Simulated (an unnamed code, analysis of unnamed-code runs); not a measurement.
**Vibrations at O_i in SiO2 (P3_221)**

The cell holds 73 atoms: 24 Si and 49 O. Cell: a = 10.042 Å, b = 10.042 Å, c = 11.019 Å, α = 90.0°, β = 90.0°, γ = 120.0°. It derives from SiO2 (space group P3_221). Nearest the centre at fractional (0.463, 0.173, 0.405): O73 at 1.87 Å, Si3 at 2.27 Å, O40 at 2.31 Å, O17 at 2.32 Å, O7 at 2.36 Å, O23 at 2.57 Å, O51 at 2.66 Å, O9 at 2.72 Å.

- method: plane-wave PAW DFT, PBE; finite-displacement force constants among the atoms nearest to a defect, the others at rest; PAW set soft_1
- program: unnamed code
- settings: cutoff 420 eV, 1×1×1 k-mesh, smearing width 0.01 eV, host energy dense -591.363 eV/atom, host miss at planned k 0.000590814 eV/atom, planned k 1x1x1 Gamma-centred, sites displaced 14, PAW set soft 1, cell from the host's, relaxed in a run of its own
- cost: 1 run, 8.8 min in all on 4 threads of Arm Neoverse V1, shared host (the runs of this entry)
- notes: One k-point samples the zone, so gaps and level spacings can miss the band edges. Limits: harmonic modes at zero temperature, the far atoms held, one cell of 73 atoms sampled at the zone centre, and PBE’s own bond lengths, which move frequencies by a few per cent.
- atoms displaced: 14
- highest modes: 1103, 1090, 1086, 1075 cm⁻¹
- highest mode lies on: 3 O atoms, share 0.78

The highest mode among the displaced atoms lies at 1103 cm⁻¹, with a share of 0.78 on 3 O atoms. No mode lies more than 3 % above the host's highest zone-centre mode (1201 cm⁻¹, from a linear-response run of the host's unit cell, which may be at another functional or a lower cutoff, so it is good to some per cent); those near or below it would mix with host modes that the held atoms shut out, so they aren't local modes for certain.

[Hosts, paths, dates, database ids (printed as entryN), source tags and the programs' standing remarks are cut or masked in the printed files.]
